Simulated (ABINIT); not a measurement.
**A GW chain in ABINIT: TiO2 (Pnma)**

Aim: the G0W0 gap of TiO2 (Pnma) on LDA, step by step.

Method: LDA and many-body steps on it, plane waves, in ABINIT 10.8.3.

This is a report of a sequence of runs, with most program output left out.

## (1) Set-up

The structure is orthorhombic, space group Pnma (No. 62). The conventional cell has a = 5.987 Å, b = 3.773 Å, c = 9.073 Å, α = 90.00°, β = 90.00°, γ = 90.00°. Ti has 5 O at 1.79 to 2.00 Å nearest. O has 3 Ti at 1.96 to 2.00 Å nearest. Nearest to O lie 2 Ti at 1.79 to 1.85 Å. Farther neighbours and most contacts between anions are not listed.

The cell and positions are those that the Materials Project relaxed with its own functionals (PBE, PBE+U or r2SCAN), kept fixed. This is not the form that TiO2 usually takes at ambient conditions.

## (2) Ground state

This step: ABINIT 10.8.3; DFT, LDA, plane waves, norm-conserving pseudopotentials.

The ground-state density comes first.

run.abi reads:

```
acell 3*1.0 Angstrom
rprim 
  5.986834770000 0.000000000000 0.000000000000
  0.000000000000 3.772993030000 0.000000000000
  0.000000000000 0.000000000000 9.073150710000
ntypat 2
znucl 22 8
natom 12
typat 1 1 1 1 2 2 2 2 2 2 2 2
xred 
  0.487873190000 0.250000000000 0.864147280000
  0.512126810000 0.750000000000 0.135852720000
  0.987873190000 0.250000000000 0.635852720000
  0.012126810000 0.750000000000 0.364147280000
  0.462318310000 0.750000000000 0.918317800000
  0.736100800000 0.250000000000 0.754532560000
  0.263899200000 0.750000000000 0.245467440000
  0.537681690000 0.250000000000 0.081682200000
  0.962318310000 0.750000000000 0.581682200000
  0.236100800000 0.250000000000 0.745467440000
  0.763899200000 0.750000000000 0.254532560000
  0.037681690000 0.250000000000 0.418317800000
pp_dirpath "pseudos"
pseudos "Ti.upf, O.upf"
ecut 38
ngkpt 4 4 2
nshiftk 1
shiftk 0 0 0
kptopt 1
chksymbreak 0
nband 58
occopt 1
tolvrs 1e-08
nstep 60
prtwf 0
optforces 0
optstress 0
indata_prefix "in"
outdata_prefix "out"
tmpdata_prefix "tmp"
```

The run is started by

```console
OMP_NUM_THREADS=1 mpirun -n 8 abinit run.abi > log
```

The job ended after 3.1 min (8 MPI ranks of Arm Neoverse V2, shared host; peak memory 1.2 GiB; 25 min of CPU time).

This step gave:

| Quantity | Value |
| --- | --- |
| total energy | -10072.1768 eV |
| gap | 2.919 eV |
| k of the valence top | 0, 0.5, 0.5 |
| k of the conduction bottom | 0, 0, 0 |
| least direct gap | 3.115 eV |

The gap is indirect, with the least direct gap 0.20 eV higher.

## (3) Bands along the symmetry lines

Levels along a band path, at the cheap level, show where the edges lie and whether the meshes to come will hold them.

run.abi: that of step 2 with these lines changed.

```diff
@@ -25,14 +25,54 @@
 ecut 38
-ngkpt 4 4 2
-nshiftk 1
-shiftk 0 0 0
-kptopt 1
-chksymbreak 0
-nband 58
-occopt 1
-tolvrs 1e-08
-nstep 60
+iscf -2
+irdden 1
+kptopt 0
+nkpt 40
+kpt 
+  0.00000000 0.00000000 0.00000000
+  0.16666667 0.00000000 0.00000000
+  0.33333333 0.00000000 0.00000000
+  0.50000000 0.00000000 0.00000000
+  0.50000000 0.16666667 0.00000000
+  0.50000000 0.33333333 0.00000000
+  0.50000000 0.50000000 0.00000000
+  0.33333333 0.50000000 0.00000000
+  0.16666667 0.50000000 0.00000000
+  0.00000000 0.50000000 0.00000000
+  0.00000000 0.33333333 0.00000000
+  0.00000000 0.16666667 0.00000000
+  0.00000000 0.00000000 0.00000000
+  0.00000000 0.00000000 0.16666667
+  0.00000000 0.00000000 0.33333333
+  0.00000000 0.00000000 0.50000000
+  0.16666667 0.00000000 0.50000000
+  0.33333333 0.00000000 0.50000000
+  0.50000000 0.00000000 0.50000000
+  0.50000000 0.16666667 0.50000000
+  0.50000000 0.33333333 0.50000000
+  0.50000000 0.50000000 0.50000000
+  0.33333333 0.50000000 0.50000000
+  0.16666667 0.50000000 0.50000000
+  0.00000000 0.50000000 0.50000000
+  0.00000000 0.33333333 0.50000000
+  0.00000000 0.16666667 0.50000000
+  0.00000000 0.00000000 0.50000000
+  0.50000000 0.00000000 0.00000000
+  0.50000000 0.00000000 0.16666667
+  0.50000000 0.00000000 0.33333333
+  0.50000000 0.00000000 0.50000000
+  0.00000000 0.50000000 0.00000000
+  0.00000000 0.50000000 0.16666667
+  0.00000000 0.50000000 0.33333333
+  0.00000000 0.50000000 0.50000000
+  0.50000000 0.50000000 0.00000000
+  0.50000000 0.50000000 0.16666667
+  0.50000000 0.50000000 0.33333333
+  0.50000000 0.50000000 0.50000000
+istwfk *1
+nband 63
+nbdbuf 10
+tolwfr 1e-07
+nstep 50
 prtwf 0
-optforces 0
-optstress 0
+prtvol 0
 indata_prefix "in"
```

Wall time 2.9 min (8 MPI ranks); peak memory 1.4 GiB; 23 min of CPU time.

Numbers from this step:

| Property | Result |
| --- | --- |
| gap | 2.881 eV |
| k of the valence top | 0, 0.3333, 0 |
| k of the conduction bottom | 0, 0, 0 |
| least direct gap | 3.115 eV |

The gap is 2.881 eV, −0.038 eV from the run before at this level.

Electronic bands along the path, in eV, zero at the top of the highest filled band:

```
    point  band 45  band 46  band 47  band 48  band 49  band 50  band 51  band 52
        Γ    -0.50    -0.50    -0.24    -0.23     2.88     2.99     3.52     3.76
        X    -0.58    -0.58    -0.41    -0.41     3.40     3.40     3.42     3.42
        S    -0.43    -0.43    -0.43    -0.43     3.66     3.66     3.66     3.66
        Y    -0.52    -0.52    -0.16    -0.16     3.43     3.43     3.45     3.45
        Γ    -0.50    -0.50    -0.24    -0.23     2.88     2.99     3.52     3.76
        Z    -0.62    -0.62    -0.22    -0.22     2.93     2.93     3.62     3.62
        U    -0.59    -0.59    -0.43    -0.43     3.33     3.33     3.51     3.51
        R    -0.26    -0.26    -0.26    -0.26     3.60     3.60     3.60     3.60
        T    -0.61    -0.61    -0.04    -0.04     3.14     3.14     3.75     3.75
        Z    -0.62    -0.62    -0.22    -0.22     2.93     2.93     3.62     3.62
jump to X    -0.58    -0.58    -0.41    -0.41     3.40     3.40     3.42     3.42
        U    -0.59    -0.59    -0.43    -0.43     3.33     3.33     3.51     3.51
jump to Y    -0.52    -0.52    -0.16    -0.16     3.43     3.43     3.45     3.45
        T    -0.61    -0.61    -0.04    -0.04     3.14     3.14     3.75     3.75
jump to S    -0.43    -0.43    -0.43    -0.43     3.66     3.66     3.66     3.66
        R    -0.26    -0.26    -0.26    -0.26     3.60     3.60     3.60     3.60
```

## (4) Empty states on the mesh, 2×4×1 mesh, 458 bands

The sums over transitions need many empty states on a uniform mesh; this step solves for them.

run.abi reads:

```
acell 3*1.0 Angstrom
rprim 
  5.986834770000 0.000000000000 0.000000000000
  0.000000000000 3.772993030000 0.000000000000
  0.000000000000 0.000000000000 9.073150710000
ntypat 2
znucl 22 8
natom 12
typat 1 1 1 1 2 2 2 2 2 2 2 2
xred 
  0.487873190000 0.250000000000 0.864147280000
  0.512126810000 0.750000000000 0.135852720000
  0.987873190000 0.250000000000 0.635852720000
  0.012126810000 0.750000000000 0.364147280000
  0.462318310000 0.750000000000 0.918317800000
  0.736100800000 0.250000000000 0.754532560000
  0.263899200000 0.750000000000 0.245467440000
  0.537681690000 0.250000000000 0.081682200000
  0.962318310000 0.750000000000 0.581682200000
  0.236100800000 0.250000000000 0.745467440000
  0.763899200000 0.750000000000 0.254532560000
  0.037681690000 0.250000000000 0.418317800000
pp_dirpath "pseudos"
pseudos "Ti.upf, O.upf"
ecut 38
ngkpt 2 4 1
nshiftk 1
shiftk 0 0 0
kptopt 1
chksymbreak 0
iscf -2
irdden 1
istwfk *1
nband 458
nbdbuf 40
tolwfr 1e-09
nstep 60
prtvol 0
indata_prefix "in"
outdata_prefix "out"
tmpdata_prefix "tmp"
```

The run is started by

```console
OMP_NUM_THREADS=1 mpirun -n 6 abinit run.abi > log
```

Run time: 7.1 min. Hardware: 6 MPI ranks; peak memory 1.4 GiB.

Numbers from this step:

```yaml
gap: 2.920 eV
k_of_the_valence_top: 0, 0.25, 0
k_of_the_conduction_bottom: 0, 0, 0
least_direct_gap: 3.115 eV
k_points_computed: 6
lowest_point_of_the_top_converged_band_above_the_valence_top: 80.8292 eV
```

On this mesh the gap is 2.920 eV.

## (5) Screening, 2×4×1 mesh, 418 bands, screening to 149.7 eV

The RPA dielectric matrix is built and inverted for each q.

This step: RPA screening on LDA, plane waves, norm-conserving pseudopotentials.

run.abi: that of step 4 with these lines changed.

```diff
@@ -30,10 +30,11 @@
 chksymbreak 0
-iscf -2
-irdden 1
 istwfk *1
-nband 458
-nbdbuf 40
-tolwfr 1e-09
-nstep 60
-prtvol 0
+occopt 1
+irdwfk 1
+optdriver 3
+nband 418
+ecuteps 5.5
+inclvkb 2
+awtr 1
+symchi 1
 indata_prefix "in"
```

The run is started by

```console
OMP_NUM_THREADS=1 mpirun -n 8 abinit run.abi > log
```

Run time: 7.8 min. Hardware: 8 MPI ranks; peak memory 11 GiB; 63 min of CPU time.

Numbers from this step:

| Quantity | Value |
| --- | --- |
| ε∞ with local fields, on this mesh, along the program's q direction | 4.265 |
| the same without local fields | 4.585 |
| plasma frequency | 25.41 eV |
| plane waves in the screening matrix | 859 |

Local fields lower ε∞ by 7 %. On a Γ-centred mesh this coarse the value itself is usually too large, while a short band sum pulls it down.

## (6) Self-energy, 2×4×1 mesh, 418 bands, screening to 149.7 eV

The self-energy is evaluated for the states that the input lists, and the levels follow from it, in one-shot runs by the linearised quasiparticle equation.

This step: G0W0 on LDA, plane waves, norm-conserving pseudopotentials.

run.abi: that of step 5 with these lines changed.

```diff
@@ -33,8 +33,23 @@
 irdwfk 1
-optdriver 3
+optdriver 4
 nband 418
+gwcalctyp 0
+ecutsigx 38
+symsigma 1
+nkptgw 5
+kptgw 
+  0.0000000000 0.2500000000 0.0000000000
+  0.0000000000 0.0000000000 0.0000000000
+  0.5000000000 0.0000000000 0.0000000000
+  0.0000000000 0.5000000000 0.0000000000
+  0.5000000000 0.5000000000 0.0000000000
+bdgw 
+  47 50
+  47 50
+  47 50
+  47 50
+  45 52
 ecuteps 5.5
-inclvkb 2
-awtr 1
-symchi 1
+irdscr 1
+ppmodel 1
 indata_prefix "in"
```

Elapsed: 3.9 min, on 8 MPI ranks; peak memory 8 GiB.

This step gave:

```yaml
g0w0_gap_on_the_mesh: 4.999 eV
starting_gap_on_the_mesh: 2.920 eV
k_of_the_valence_top: 0, 0.25, 0
k_of_the_conduction_bottom: 0, 0, 0
z_at_the_valence_top: 0.747
z_at_the_conduction_bottom: 0.766
least_direct_g0w0_gap_on_the_computed_points: 5.234 eV
```

The gap on the mesh goes from 2.92 eV to 5.00 eV, a correction of +2.08 eV.

Limits: finite bands, cutoff and mesh; coarse k mesh. v1 is the top filled band, c1 the lowest empty one. Levels before and after the correction, in eV, zero at the valence-band top of each column:

```
           conduction bottom  valence top
Kohn-Sham               2.92         0.00
     G0W0               5.00         0.00
```

```
                   level  energy (eV)
Kohn-Sham  (0 0.25 0) v2       -0.301
Kohn-Sham  (0 0.25 0) v1        0.000
Kohn-Sham  (0 0.25 0) c1        3.266
Kohn-Sham  (0 0.25 0) c2        3.420
Kohn-Sham           Γ v2       -0.205
Kohn-Sham           Γ v1       -0.195
Kohn-Sham           Γ c1        2.920
Kohn-Sham           Γ c2        3.028
     G0W0  (0 0.25 0) v2       -0.319
     G0W0  (0 0.25 0) v1        0.000
     G0W0  (0 0.25 0) c1        5.342
     G0W0  (0 0.25 0) c2        5.542
     G0W0           Γ v2       -0.235
     G0W0           Γ v1       -0.268
     G0W0           Γ c1        4.999
     G0W0           Γ c2        5.168
```

## (7) Where the time went

Times are wall times on the hardware named with each run, good to a factor of about two.

```
                          step     time  share  memory (GiB)
                  ground state  3.1 min   13 %           1.2
bands along the symmetry lines  2.9 min   12 %           1.4
      empty states on the mesh  7.1 min   28 %           1.4
                     screening  7.8 min   32 %            11
                   self-energy  3.9 min   16 %           8.0
```

## (8) What came out

```json
{
  "LDA gap": "2.88 eV, indirect",
  "G0W0 gap on the mesh": "5.00 eV",
  "G0W0 gap over the zone (rigid shift)": "4.96 eV",
  "GW settings": "2×4×1 mesh, 418 bands, screening to 149.7 eV, Godby-Needs plasmon pole",
  "known limits": "not at the basis limit; coarse k mesh"
}
```

In words: G0W0 moves the gap on the mesh from 2.92 eV to 5.00 eV (+2.08 eV), with Z of 0.75 and 0.77 at the edges. The mesh misses the band edges by 0.04 eV in all; a rigid shift gives 4.96 eV for the zone. Local fields lower the RPA ε∞ on this mesh from 4.58 to 4.26; a Γ-centred mesh this coarse tends to raise both, most where the direct gap is narrow, while a short band sum lowers them. Bands and cutoff are finite, so the gap is not at the basis limit. The miss can reach some tenths of an eV and take either sign; the mesh is an error of its own. The 2×4×1 mesh is coarse for this cell, which bears on the long-range parts of exchange and screening.

[Paths, hosts, dates, memory and timing lines, banners, echoed tables and standing remarks are left out of the program output.]

[Logs are printed without paths, hosts, clocks, repeated set-up lines and the standing remarks that a program may print on its own settings, such as how far it seeks lower states.]

[Runs of the session that timed out or met a known fault of the program may be left out.]

[Hosts, paths, dates, database ids (printed as entryN), source tags and the programs' standing remarks are cut or masked in the printed files.]

[G0W0 gaps are taken among the corrected bands and points alone; a level outside them can change the order at an edge.]

[Where the unnamed code stands beside ABINIT at settings called matched, ABINIT's density can come from a denser mesh and the files from another edition; pairs whose starting gaps differed by over 0.03 eV were left out, so agreement reads better than it is.]
